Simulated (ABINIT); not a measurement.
LiBr (Fm-3m), treated twice.

```cif
data_structure
_symmetry_space_group_name_H-M 'P 1'
_symmetry_Int_Tables_number 1
_cell_length_a 3.8900
_cell_length_b 3.8900
_cell_length_c 3.8900
_cell_angle_alpha 60.000
_cell_angle_beta 60.000
_cell_angle_gamma 60.000
_cell_volume 41.62
loop_
_atom_site_label
_atom_site_type_symbol
_atom_site_fract_x
_atom_site_fract_y
_atom_site_fract_z
_atom_site_occupancy
Li1 Li 0.00000 0.00000 0.00000 1
Br2 Br 0.50000 0.50000 0.50000 1
```

The cell and positions come from the Crystallography Open Database and are kept as given unless a step says otherwise.

The first (ABINIT, G0W0 on PBE, norm-conserving files, 4×4×4 mesh, 55 bands, screening to 130.6 eV, Godby-Needs plasmon pole) moved the gap on the mesh from 4.94 eV to 6.93 eV.

Q: What gap does the second give (ABINIT, evGW0 on PBE, norm-conserving files, 4×4×4 mesh, 55 bands, screening to 130.6 eV, Godby-Needs plasmon pole, carried to self-consistency)?

7.24 eV, that is +0.31 eV from the first. Updating the levels in G widens the gap a little.

The 4×4×4 mesh is coarse for this cell, which bears on the long-range parts of exchange and screening.

The many-body steps are scalar-relativistic: spin-orbit coupling is not in them.

Measured cost of this study's runs, whether or not they are used above (ABINIT, PBE, LiBr, 2 atoms, cutoff 33 Ha), all on 4 MPI ranks of Intel Xeon Platinum 8559C (Emerald Rapids), shared host:

| run | k-mesh | bands | screening cutoff | frequencies | runs | wall time |
| --- | --- | --- | --- | --- | --- | --- |
| SCF | 6×6×6 | – | – | – | 1 | 4.2 s |
| states at fixed density | 4×4×4 | 59 | – | – | 1 | 8.6 s |
| screening | 4×4×4 | 55 | 4.8 Ha | plasmon pole | 1 | 4.2 s |
| G0W0 self-energy | 4×4×4 | 55 | 4.8 Ha | plasmon pole | 1 | 2.7 s |
| evGW0 self-energy, one cycle | 4×4×4 | 55 | 4.8 Ha | plasmon pole | 4 | 30 to 32 s each |

Each time is that of one step. Some steps read the files of earlier runs, which need not all be listed here.

[Paths, hosts, dates, memory and timing lines, banners, echoed tables and standing remarks are left out of the program output.]

[Logs are printed without paths, hosts, clocks, repeated set-up lines and the standing remarks that a program may print on its own settings, such as how far it seeks lower states.]

[Runs of the session that timed out or met a known fault of the program may be left out.]

[Hosts, paths, dates, database ids (printed as entryN), source tags and the programs' standing remarks are cut or masked in the printed files.]

[G0W0 gaps are taken among the corrected bands and points alone; a level outside them can change the order at an edge.]

[Where the unnamed code stands beside ABINIT at settings called matched, ABINIT's density can come from a denser mesh and the files from another edition; pairs whose starting gaps differed by over 0.03 eV were left out, so agreement reads better than it is.]
